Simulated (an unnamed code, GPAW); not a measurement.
# SnPbO2 (model structure): what the settings do to the optical spectrum

Aim: to see which settings the spectrum of SnPbO2 (model structure) depends on. The cell was made here by substitution or stacking, whether or not such a phase is known. The cell is first relaxed with the unnamed code.

Program: GPAW 26.7.0. Level of theory: DFT, PBE, plane-wave PAW (GPAW data sets), scalar-relativistic, RPA, optical limit. Results are calculated unless marked as measured.

Report form: the programs' logs are mostly left out.

## 1. Starting point

The cell holds 4 atoms: 1 Pb, 1 Sn and 2 O. Its edges and angles: a = 3.931 Å, b = 3.931 Å, c = 28.527 Å, α = 90.0°, β = 90.0°, γ = 90.0°. The Sn of the upper face replaced by Pb in a single layer of SnO. Vacuum lies along c. The height across the vacuum is the one that the program set for its solve, not the one typed.

## 2. Relaxation

The structure was built or cut out here, so it is relaxed before any spectrum is computed.

This step: DFT, PBE, plane-wave PAW, default files, scalar-relativistic, relaxation (unnamed code).

The input, input.yaml:

```yaml
crystal:
  lattice:
    - [3.9306875425, 0.0, 0.0]
    - [-0.00126937, 3.9306873375, 0.0]
    - [0.0, 0.0, 18.32770384]
  atoms:
    - { symbol: Pb, position: [0.5, 0.5, 0.5644781] }
    - { symbol: Sn, position: [0.0, 0.0, 0.4355219] }
    - { symbol: O, position: [0.498491, 0.001509, 0.5] }
    - { symbol: O, position: [0.998491, 0.501509, 0.5] }
  periodic: [true, true, false]
kpoints:
  mp_grid: { grid: [6, 6, 1] }
scf:
  occupations: { method: fermi_dirac, width: 0.05 }
hamiltonian:
  xc: pbe
output:
  forces: true
  stress: true
relax:
  f_tol: 0.02
  max_steps: 50
  cell: {}
```

On the command line:

```bash
$ dft run input.yaml --threads 1 --pin off --max-ram 4096MiB --backend cpu --events-out ev --progress --plain --runs-dir out
```

Elapsed: 72 s, on 1 thread of Arm Neoverse V1, shared host; peak memory 0.53 GiB.

With the open boundary the program solves in a cell lengthened to 28.5 Å along the normal; volumes below are of that cell.

Step by step:

| step | energy less that of the first step (eV) | largest force component (eV/Å) | volume (Å³) |
| --- | --- | --- | --- |
| 1 | 0.0000 | 0.8983 | 440.75 |
| 2 | -0.0217 | 0.6277 | 441.95 |
| 3 | -0.0371 | 0.0929 | 443.89 |
| 4 | -0.0376 | 0.0649 | 443.08 |
| 5 | -0.0377 | 0.0011 | 443.38 |
| 6* | -0.0388 | 0.0015 | 443.38 |

Relaxation steps marked * repeat the geometry before them on a plane-wave basis chosen anew for their cell, so energy and pressure can jump there.

Forces are held to the 2 operations that the run works with; a distortion that breaks them can't arise in this run.

| cell as run | before | after | change |
| --- | --- | --- | --- |
| a (Å) | 3.931 | 3.942 | +0.3 % |
| b (Å) | 3.931 | 3.942 | +0.3 % |
| γ (°) | 90.02 | 90.00 | -0.0 % |

The atoms that moved most (Å, along periodic axes as changes of fractional coordinates times the final cell, across vacuum about the mean position):

| atom | dx | dy | dz | length |
| --- | --- | --- | --- | --- |
| Pb1 | -0.003 | 0.003 | 0.035 | 0.035 |
| O4 | 0.003 | -0.003 | -0.026 | 0.027 |
| O3 | 0.003 | -0.003 | -0.026 | 0.027 |
| Sn2 | -0.003 | 0.003 | 0.018 | 0.019 |

The relaxed structure:

```xyz
4
Lattice="3.9424 0.0007 0.0000 -0.0005 3.9424 0.0000 0.0000 0.0000 28.5269" Properties=species:S:1:pos:R:3
Pb    1.9679    1.9746   10.3801
Sn   -0.0029    0.0029    8.0003
O     1.9682    0.0033    9.1375
O     3.9391    1.9750    9.1375
```

The relaxation ends with a largest force component of 0.0015 eV/Å.

## 3. Ground state

First the ground state: is it a metal or has it a gap?

This step: DFT, PBE, plane-wave PAW (GPAW data sets), scalar-relativistic, ground state (GPAW 26.7.0).

The cell differs from the one that the last finished run ended in (c 28.527 → 18.328 Å).

The input, gs.py:

```python
from ase import Atoms
from ase.dft.bandgap import bandgap
from gpaw import GPAW, PW, FermiDirac

atoms = Atoms(['Pb', 'Sn', 'O', 'O'],
              cell=[[3.942379611579, 0.000636572900, 0.000000000000],
                    [-0.000636572900, 3.942379611579, 0.000000000000],
                    [0.000000000000, 0.000000000000, 18.327703840000]],
              scaled_positions=[[0.499232785900, 0.500767214100, 0.564924181300],
                                [0.999232785900, 0.000767214100, 0.435075818700],
                                [0.499232785900, 0.000767214100, 0.497122015900],
                                [0.999232785900, 0.500767214100, 0.497122015900]],
              pbc=[True, True, False])
atoms.calc = GPAW(mode=PW(400), xc='PBE', kpts={'size': (6, 6, 1), 'gamma': True},
                  occupations=FermiDirac(0.05), maxiter=150, txt='gs.txt')
print('energy (eV)', atoms.get_potential_energy())
print('Fermi level (eV)', atoms.calc.get_fermi_level())
print('valence electrons', atoms.calc.get_number_of_electrons())
print('gap (eV)', bandgap(atoms.calc, output=None)[0])
print('direct gap (eV)', bandgap(atoms.calc, direct=True, output=None)[0])
atoms.calc.write('gs.gpw')
```

On the command line:

```bash
$ OMP_NUM_THREADS=1 python gs.py
```

Read-outs, printed or worked out from the files:

* energy: -19.08 eV
* Fermi energy: -1.035 eV
* gap on the k-mesh: 2.458 eV
* direct gap on the mesh: 2.495 eV
* electrons: 40

There is a gap, 2.46 eV on this mesh (points off the mesh can give less), so no carriers' term is needed.

## 4. Bands for the response

At the fixed density, many empty bands are solved on the mesh of the response, since the spectrum sums over them.

This step: DFT, PBE, plane-wave PAW (GPAW data sets), scalar-relativistic, bands at fixed density (GPAW 26.7.0).

The input, nscf.py:

```python
from ase.dft.bandgap import bandgap
from gpaw import GPAW, FermiDirac

calc = GPAW('gs.gpw').fixed_density(kpts={'size': (16, 16, 1), 'gamma': True}, nbands=73, convergence={'bands': 67},
                                    occupations=FermiDirac(0.001), txt='nscf.txt')
print('gap (eV)', bandgap(calc, output=None)[0])
print('direct gap (eV)', bandgap(calc, direct=True, output=None)[0])
print('top band over the Fermi level (eV)', min(calc.get_eigenvalues(kpt=k)[66] for k in range(len(calc.get_ibz_k_points()))) - calc.get_fermi_level())
calc.write('full.gpw', mode='all')
```

On the command line:

```bash
$ OMP_NUM_THREADS=1 python nscf.py
```

Numbers from this step:

```
gap on the k-mesh : 2.457 eV
```

## 5. Dielectric function, RPA

Transitions between filled and empty bands, summed over the zone, give the optical response, so mesh, band count and broadening shape it.

The induced potential is part of this response.

This step: DFT, PBE, plane-wave PAW (GPAW data sets), scalar-relativistic, RPA, optical limit (GPAW 26.7.0).

The input, df.py:

```python
from gpaw.response.df import DielectricFunction

df = DielectricFunction('full.gpw', frequencies={'type': 'nonlinear', 'domega0': 0.03, 'omega2': 8},
                        ecut=50,
                        eta=0.1,
                        nbands=67,
                        truncation='2D',
                        txt='df.txt')
for direction in ['x', 'y', 'z']:
    df.get_polarizability(xc='RPA', direction=direction, filename=f'df_{direction}.csv')
```

On the command line:

```bash
$ OMP_NUM_THREADS=1 python df.py
```

Read-outs, printed or worked out from the files:

| Quantity | Value |
| --- | --- |
| static polarisability along x | 1.733 Å |
| strongest absorbance peak | 7.518 eV |
| peak absorbance | 10.83 % |

The absorbance of the free sheet, E ∥ x or y has structure finer than the step of the table below, so its rows give means over 0.5 eV, whole bins alone (the curve runs from 0 to 17.2 eV). Peaks (eV: height): 4.11: 10.4, 5.17: 8.03, 5.92: 8.81, 7.50: 10.8, 9.22: 6.26, 15.34: 5.45.

Values under the direct gap are tails of Lorentzian lines. The absorbance of the free sheet, E ∥ x or y by photon energy; means over each step:

photon energy (eV), absorbance of the free sheet, E ∥ x or y (%) and a bar:
```
      0.5        0.0 
      1.0        0.0 
      1.5        0.0 
      2.0        0.1 
      2.5        0.1 
      3.0        0.5 ##
      3.5        2.0 ######
      4.0        8.3 ##########################
      4.5        7.1 ######################
      5.0        7.2 ######################
      5.5        6.8 #####################
      6.0        8.1 #########################
      6.5        7.2 ######################
      7.0        8.4 ##########################
      7.5        9.7 ##############################
      8.0        7.3 #######################
      8.5        6.3 ####################
      9.0        5.4 #################
      9.5        5.5 #################
     10.0        4.9 ###############
     10.5        4.8 ###############
     11.0        4.3 #############
     11.5        3.9 ############
     12.0        3.5 ###########
     12.5        3.3 ##########
     13.0        3.0 #########
     13.5        3.2 ##########
     14.0        3.6 ###########
     14.5        4.5 ##############
     15.0        4.8 ###############
     15.5        5.1 ################
     16.0        4.1 #############
     16.5        3.9 ############
```

## 6. Scissors of 1 eV

The gap is opened by hand; the transitions move up and the static response falls.

Edit df.py of step 5 so:

```diff
@@ -7,4 +7,5 @@
                         truncation='2D',
+                        eshift=1,
                         txt='df.txt')
-for direction in ['x', 'y', 'z']:
+for direction in ['x']:
     df.get_polarizability(xc='RPA', direction=direction, filename=f'df_{direction}.csv')
```

On the command line:

```bash
$ OMP_NUM_THREADS=1 python df.py
```

Numbers from this step:

- static polarisability along x: 1.492 Å
- strongest absorbance peak: 5.115 eV
- peak absorbance: 12.62 %

The absorbance of the free sheet has structure finer than the step of the table below, so its rows give means over 0.5 eV, whole bins alone (the curve runs from 0 to 17.2 eV). Peaks (eV: height): base run 4.11: 10.4, 5.17: 8.03, 5.92: 8.81, 7.50: 10.8, 9.22: 6.26, 15.34: 5.45; scissors of 1 eV 5.12: 12.6, 6.18: 9.51, 6.93: 10.2, 8.52: 12.2, 10.24: 6.93, 16.34: 5.80.

The runs together. Table of absorbance of the free sheet by photon energy; means over each step:

| photon energy (eV) | base run (%) | scissors of 1 eV (%) |
| --- | --- | --- |
| 0.5 | 0.00216 | 0.00121 |
| 1.0 | 0.00879 | 0.00477 |
| 1.5 | 0.0226 | 0.0115 |
| 2.0 | 0.0508 | 0.0232 |
| 2.5 | 0.128 | 0.0434 |
| 3.0 | 0.522 | 0.0821 |
| 3.5 | 1.97 | 0.185 |
| 4.0 | 8.35 | 0.700 |
| 4.5 | 7.10 | 2.52 |
| 5.0 | 7.22 | 10.2 |
| 5.5 | 6.80 | 8.63 |
| 6.0 | 8.06 | 8.61 |
| 6.5 | 7.24 | 8.01 |
| 7.0 | 8.38 | 9.34 |
| 7.5 | 9.71 | 8.33 |
| 8.0 | 7.31 | 9.52 |
| 8.5 | 6.33 | 11.0 |
| 9.0 | 5.45 | 8.24 |
| 9.5 | 5.51 | 7.07 |
| 10.0 | 4.95 | 6.06 |
| 10.5 | 4.76 | 6.11 |
| 11.0 | 4.33 | 5.48 |
| 11.5 | 3.93 | 5.26 |
| 12.0 | 3.46 | 4.77 |
| 12.5 | 3.28 | 4.31 |
| 13.0 | 2.98 | 3.78 |
| 13.5 | 3.17 | 3.58 |
| 14.0 | 3.57 | 3.25 |
| 14.5 | 4.46 | 3.43 |
| 15.0 | 4.84 | 3.86 |
| 15.5 | 5.13 | 4.81 |
| 16.0 | 4.07 | 5.20 |
| 16.5 | 3.95 | 5.47 |

The static polarisability goes from 1.73 to 1.49 Å and the strongest peak, at 7.52 eV before, now lies at 5.12 eV.

## 7. Fewer bands

Transitions reach only as high as the empty bands summed, and the bands left out also lower the static response.

Edit df.py of step 6 so:

```diff
@@ -5,5 +5,4 @@
                         eta=0.1,
-                        nbands=67,
+                        nbands=35,
                         truncation='2D',
-                        eshift=1,
                         txt='df.txt')
```

On the command line:

```bash
$ OMP_NUM_THREADS=1 python df.py
```

This step gave:

| Item | Value |
| --- | --- |
| static polarisability along x | 1.635 Å |
| strongest absorbance peak | 4.122 eV |
| peak absorbance | 10.30 % |

The runs together. Absorbance of the free sheet against photon energy; read off at these points:

| photon energy (eV) | base run (%) | fewer bands (%) |
| --- | --- | --- |
| 0.00 | 0 | 0 |
| 0.50 | 0.00197 | 0.00195 |
| 1.00 | 0.00851 | 0.00841 |
| 1.50 | 0.0220 | 0.0218 |
| 2.00 | 0.0494 | 0.0488 |
| 2.50 | 0.120 | 0.118 |
| 3.00 | 0.421 | 0.415 |
| 3.50 | 1.54 | 1.50 |
| 4.00 | 9.37 | 9.18 |
| 4.11 | 10.4 | 10.3 |
| 4.50 | 6.81 | 6.75 |
| 5.00 | 7.36 | 7.36 |
| 5.17 | 8.03 | 8.03 |
| 5.50 | 6.01 | - |
| 5.92 | 8.80 | - |
| 6.00 | 8.46 | - |
| 6.50 | 7.13 | - |
| 7.00 | 8.41 | - |
| 7.50 | 10.8 | - |
| 8.00 | 6.74 | - |
| 8.50 | 6.84 | - |
| 9.00 | 5.28 | - |
| 9.22 | 6.26 | - |
| 9.50 | 5.51 | - |
| 10.00 | 4.95 | - |
| 10.50 | 4.98 | - |
| 11.00 | 4.48 | - |
| 11.50 | 3.94 | - |
| 12.00 | 3.38 | - |
| 12.50 | 3.33 | - |
| 13.00 | 3.12 | - |
| 13.50 | 3.22 | - |
| 14.00 | 3.58 | - |
| 14.50 | 4.45 | - |
| 15.00 | 4.72 | - |
| 15.50 | 5.29 | - |
| 16.00 | 4.01 | - |
| 16.50 | 3.93 | - |
| 17.00 | 3.94 | - |

The static polarisability goes from 1.73 to 1.64 Å.

## 8. Broadening, 0.5 eV

Only the lines' width or shape changes, not the transitions.

Edit df.py of step 7 so:

```diff
@@ -4,4 +4,4 @@
                         ecut=50,
-                        eta=0.1,
-                        nbands=35,
+                        eta=0.5,
+                        nbands=67,
                         truncation='2D',
```

On the command line:

```bash
$ OMP_NUM_THREADS=1 python df.py
```

This step gave:

```
static polarisability along x : 1.718 Å
strongest absorbance peak     : 7.450 eV
peak absorbance               : 7.993 %
```

The absorbance of the free sheet has structure finer than the step of the table below, so its rows give means over 0.5 eV, whole bins alone (the curve runs from 0 to 17.2 eV). Peaks (eV: height): base run 4.11: 10.4, 5.17: 8.03, 5.92: 8.81, 7.50: 10.8, 9.22: 6.26, 15.34: 5.45; broadening, 0.5 eV 7.44: 7.99, 15.34: 4.62.

The runs together. The absorbance of the free sheet by photon energy; means over each step:

| photon energy (eV) | base run (%) | broadening, 0.5 eV (%) |
| --- | --- | --- |
| 0.5 | 0.00216 | 0.0105 |
| 1.0 | 0.00879 | 0.0427 |
| 1.5 | 0.0226 | 0.109 |
| 2.0 | 0.0508 | 0.238 |
| 2.5 | 0.128 | 0.515 |
| 3.0 | 0.522 | 1.18 |
| 3.5 | 1.97 | 2.75 |
| 4.0 | 8.35 | 5.22 |
| 4.5 | 7.10 | 6.16 |
| 5.0 | 7.22 | 6.42 |
| 5.5 | 6.80 | 6.69 |
| 6.0 | 8.06 | 7.05 |
| 6.5 | 7.24 | 7.19 |
| 7.0 | 8.38 | 7.65 |
| 7.5 | 9.71 | 7.92 |
| 8.0 | 7.31 | 7.20 |
| 8.5 | 6.33 | 6.36 |
| 9.0 | 5.45 | 5.79 |
| 9.5 | 5.51 | 5.46 |
| 10.0 | 4.95 | 5.10 |
| 10.5 | 4.76 | 4.79 |
| 11.0 | 4.33 | 4.45 |
| 11.5 | 3.93 | 4.11 |
| 12.0 | 3.46 | 3.79 |
| 12.5 | 3.28 | 3.57 |
| 13.0 | 2.98 | 3.43 |
| 13.5 | 3.17 | 3.52 |
| 14.0 | 3.57 | 3.81 |
| 14.5 | 4.46 | 4.22 |
| 15.0 | 4.84 | 4.53 |
| 15.5 | 5.13 | 4.55 |
| 16.0 | 4.07 | 4.23 |
| 16.5 | 3.95 | 4.05 |

The static polarisability goes from 1.73 to 1.72 Å and the strongest peak goes from 7.52 to 7.45 eV.

## 9. Coarser mesh, 8×8×1

A change of the response mesh tests the sum over the zone.

This step: DFT, PBE, plane-wave PAW (GPAW data sets), scalar-relativistic, bands at fixed density (GPAW 26.7.0).

Edit nscf.py of step 4 so:

```diff
@@ -3,3 +3,3 @@
 
-calc = GPAW('gs.gpw').fixed_density(kpts={'size': (16, 16, 1), 'gamma': True}, nbands=73, convergence={'bands': 67},
+calc = GPAW('gs.gpw').fixed_density(kpts={'size': (8, 8, 1), 'gamma': True}, nbands=73, convergence={'bands': 67},
                                     occupations=FermiDirac(0.001), txt='nscf.txt')
```

On the command line:

```bash
$ OMP_NUM_THREADS=1 python nscf.py
```

## 10. Dielectric function on the coarser mesh, 8×8×1

This step: DFT, PBE, plane-wave PAW (GPAW data sets), scalar-relativistic, RPA, optical limit (GPAW 26.7.0).

Edit df.py of step 8 so:

```diff
@@ -4,3 +4,3 @@
                         ecut=50,
-                        eta=0.5,
+                        eta=0.1,
                         nbands=67,
```

On the command line:

```bash
$ OMP_NUM_THREADS=1 python df.py
```

Read-outs, printed or worked out from the files:

- static polarisability along x: 1.732 Å

The sum runs over mesh points 0.20 Å⁻¹ apart with no interpolation, so peaks are partly noise of the mesh and static values carry its error.

The absorbance of the free sheet has structure finer than the step of the table below, so its rows give means over 0.5 eV, whole bins alone (the curve runs from 0 to 17.2 eV). Peaks (eV: height): base run 4.11: 10.4, 5.17: 8.03, 5.92: 8.81, 7.50: 10.8, 9.22: 6.26, 15.34: 5.45; dielectric function on the coarser mesh, 8×8×1 4.16: 11.1, 4.75: 7.45, 5.22: 10.5, 5.82: 8.98, 6.76: 9.62, 7.55: 11.9, 8.15: 8.37.

The runs together. Table of absorbance of the free sheet by photon energy; means over each step:

| photon energy (eV) | base run (%) | dielectric function on the coarser mesh, 8×8×1 (%) |
| --- | --- | --- |
| 0.5 | 0.00216 | 0.00215 |
| 1.0 | 0.00879 | 0.00878 |
| 1.5 | 0.0226 | 0.0226 |
| 2.0 | 0.0508 | 0.0507 |
| 2.5 | 0.128 | 0.128 |
| 3.0 | 0.522 | 0.516 |
| 3.5 | 1.97 | 2.03 |
| 4.0 | 8.35 | 8.35 |
| 4.5 | 7.10 | 6.98 |
| 5.0 | 7.22 | 7.23 |
| 5.5 | 6.80 | 6.88 |
| 6.0 | 8.06 | 7.90 |
| 6.5 | 7.24 | 7.27 |
| 7.0 | 8.38 | 8.52 |
| 7.5 | 9.71 | 9.67 |
| 8.0 | 7.31 | 7.29 |
| 8.5 | 6.33 | 6.30 |
| 9.0 | 5.45 | 5.21 |
| 9.5 | 5.51 | 5.79 |
| 10.0 | 4.95 | 4.68 |
| 10.5 | 4.76 | 4.96 |
| 11.0 | 4.33 | 4.36 |
| 11.5 | 3.93 | 3.67 |
| 12.0 | 3.46 | 3.61 |
| 12.5 | 3.28 | 3.49 |
| 13.0 | 2.98 | 2.66 |
| 13.5 | 3.17 | 3.27 |
| 14.0 | 3.57 | 3.75 |
| 14.5 | 4.46 | 4.31 |
| 15.0 | 4.84 | 4.90 |
| 15.5 | 5.13 | 4.87 |
| 16.0 | 4.07 | 4.31 |
| 16.5 | 3.95 | 4.05 |

The static polarisability stays at 1.73 Å.

## 11. Runs side by side

The runs compared:

| no. | run | static polarisability along x (Å) |
| --- | --- | --- |
| 1 | dielectric function, RPA | 1.733 |
| 2 | scissors of 1 eV | 1.492 |
| 3 | fewer bands | 1.635 |
| 4 | broadening, 0.5 eV | 1.718 |
| 5 | dielectric function on the coarser mesh, 8×8×1 (k not converged) | 1.732 |

## 12. Results

```json
{
  "static polarisability along x": "1.73 Å",
  "strongest absorbance peak": "7.52 eV",
  "peak absorbance": "10.8 %"
}
```

The static polarisability moves most in “scissors of 1 eV” (-14 %) and “fewer bands” (-6 %). It changes by under 1 % in “broadening, 0.5 eV” and “dielectric function on the coarser mesh, 8×8×1”. In the base run the highest peak of the absorbance is 10.8 % of normally incident light, at 7.52 eV (E ∥ x, up to 17 eV). Across the runs of step 11 the static polarisability along x runs from 1.49 Å (scissors of 1 eV) to 1.73 Å (dielectric function, RPA). Excitons and phonon-assisted transitions are missing; PBE gaps are as a rule too small, which pulls the onset down and the polarisability up, while the missing spin-orbit coupling works the other way with such heavy atoms. Spin-orbit coupling is left out although heavy atoms are present. The sum runs over mesh points, so small or evenly spaced maxima can still be ripples of the mesh. The curves end at 17 eV, about where the summed bands run out. GPAW gives the polarisability directly, with the Coulomb interaction cut off across the sheet. In this version of GPAW the matrix elements of the optical limit are incomplete, which can lower ε − 1 by up to a tenth where first-row anions or d states rule, and shift it by more in d metals.

[Machine, clock and banner lines and Python warnings are left out of the logs.]

[Logs are printed without paths, hosts, clocks, repeated set-up lines and the standing remarks that a program may print on its own settings, such as how far it seeks lower states.]

[Hosts, paths, dates, database ids (printed as entryN), source tags and the programs' standing remarks are cut or masked in the printed files.]
